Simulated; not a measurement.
Bi2S2O (P4/nmm), computed twice by G0W0.

The structure is tetragonal, space group P4/nmm (No. 129). Conventional cell: a = 3.954 Å, b = 3.954 Å, c = 14.051 Å, α = 90.00°, β = 90.00°, γ = 90.00°. Bi has 5 S at 2.52 to 2.82 Å nearest. Bi has 4 O at 2.34 Å and 4 S at 3.12 Å nearest. S has 4 Bi at 2.82 Å nearest. S has 5 Bi at 2.52 to 3.12 Å nearest. O has 4 Bi at 2.34 Å nearest. Farther neighbours and most contacts between anions are not listed.

```
Bi S O
1.0
     3.95410    0.00000    0.00000
     0.00000    3.95410    0.00000
     0.00000    0.00000   14.05058
Bi S O
4 4 2
Cartesian
  0.0000 1.9771 12.1748
  1.9771 0.0000 1.8758
  1.9771 0.0000 8.2771
  0.0000 1.9771 5.7735
  1.9771 0.0000 12.5656
  0.0000 1.9771 1.4850
  0.0000 1.9771 9.6596
  1.9771 0.0000 4.3910
  0.0000 0.0000 7.0253
  1.9771 1.9771 7.0253
```

The cell and positions are those that the Materials Project relaxed with its own functionals (PBE, PBE+U or r2SCAN), kept fixed. Spin-orbit coupling is left out unless a run names it. PAW set soft_2, made with PBE.

The first (start r2SCAN, 4×4×2 mesh, 1009 empty bands, screening to 160 eV, plasmon pole; 1 × NVIDIA H100 80GB HBM3 (shared by 6 runs) with 3 threads of AMD EPYC 7R13 (Zen 3), shared host) gave, on its mesh: starting gap 1.19 eV, G0W0 gap 1.36 eV, RPA ε∞ (mean) 17.26, 79 s.

The second changes start from r2SCAN to LDA and frequency model from plasmon pole to contour deformation. What does it give?

It gave: starting gap 0.91 eV, G0W0 gap 1.24 eV, RPA ε∞ (mean) 23.22, 99 s. The G0W0 gap moves by −0.11 eV, −0.28 eV from the start and +0.17 eV from the correction. Σc changes by −0.15 eV at the valence top and +0.03 eV at the conduction bottom, and Σx − Vxc between them by −0.02 eV.

Limits: not at the basis limit; no spin-orbit coupling; coarse k mesh.

[Paths, hosts, dates, memory and timing lines, banners, echoed tables and standing remarks are left out of the program output.]

[Logs are printed without paths, hosts, clocks, repeated set-up lines and the standing remarks that a program may print on its own settings, such as how far it seeks lower states.]

[Runs of the session that timed out or met a known fault of the program may be left out.]

[Cells called generated may have been cut or substituted from an entry of the Crystallography Open Database or the Materials Project.]

[Hosts, paths, dates, database ids (printed as entryN), source tags and the programs' standing remarks are cut or masked in the printed files.]
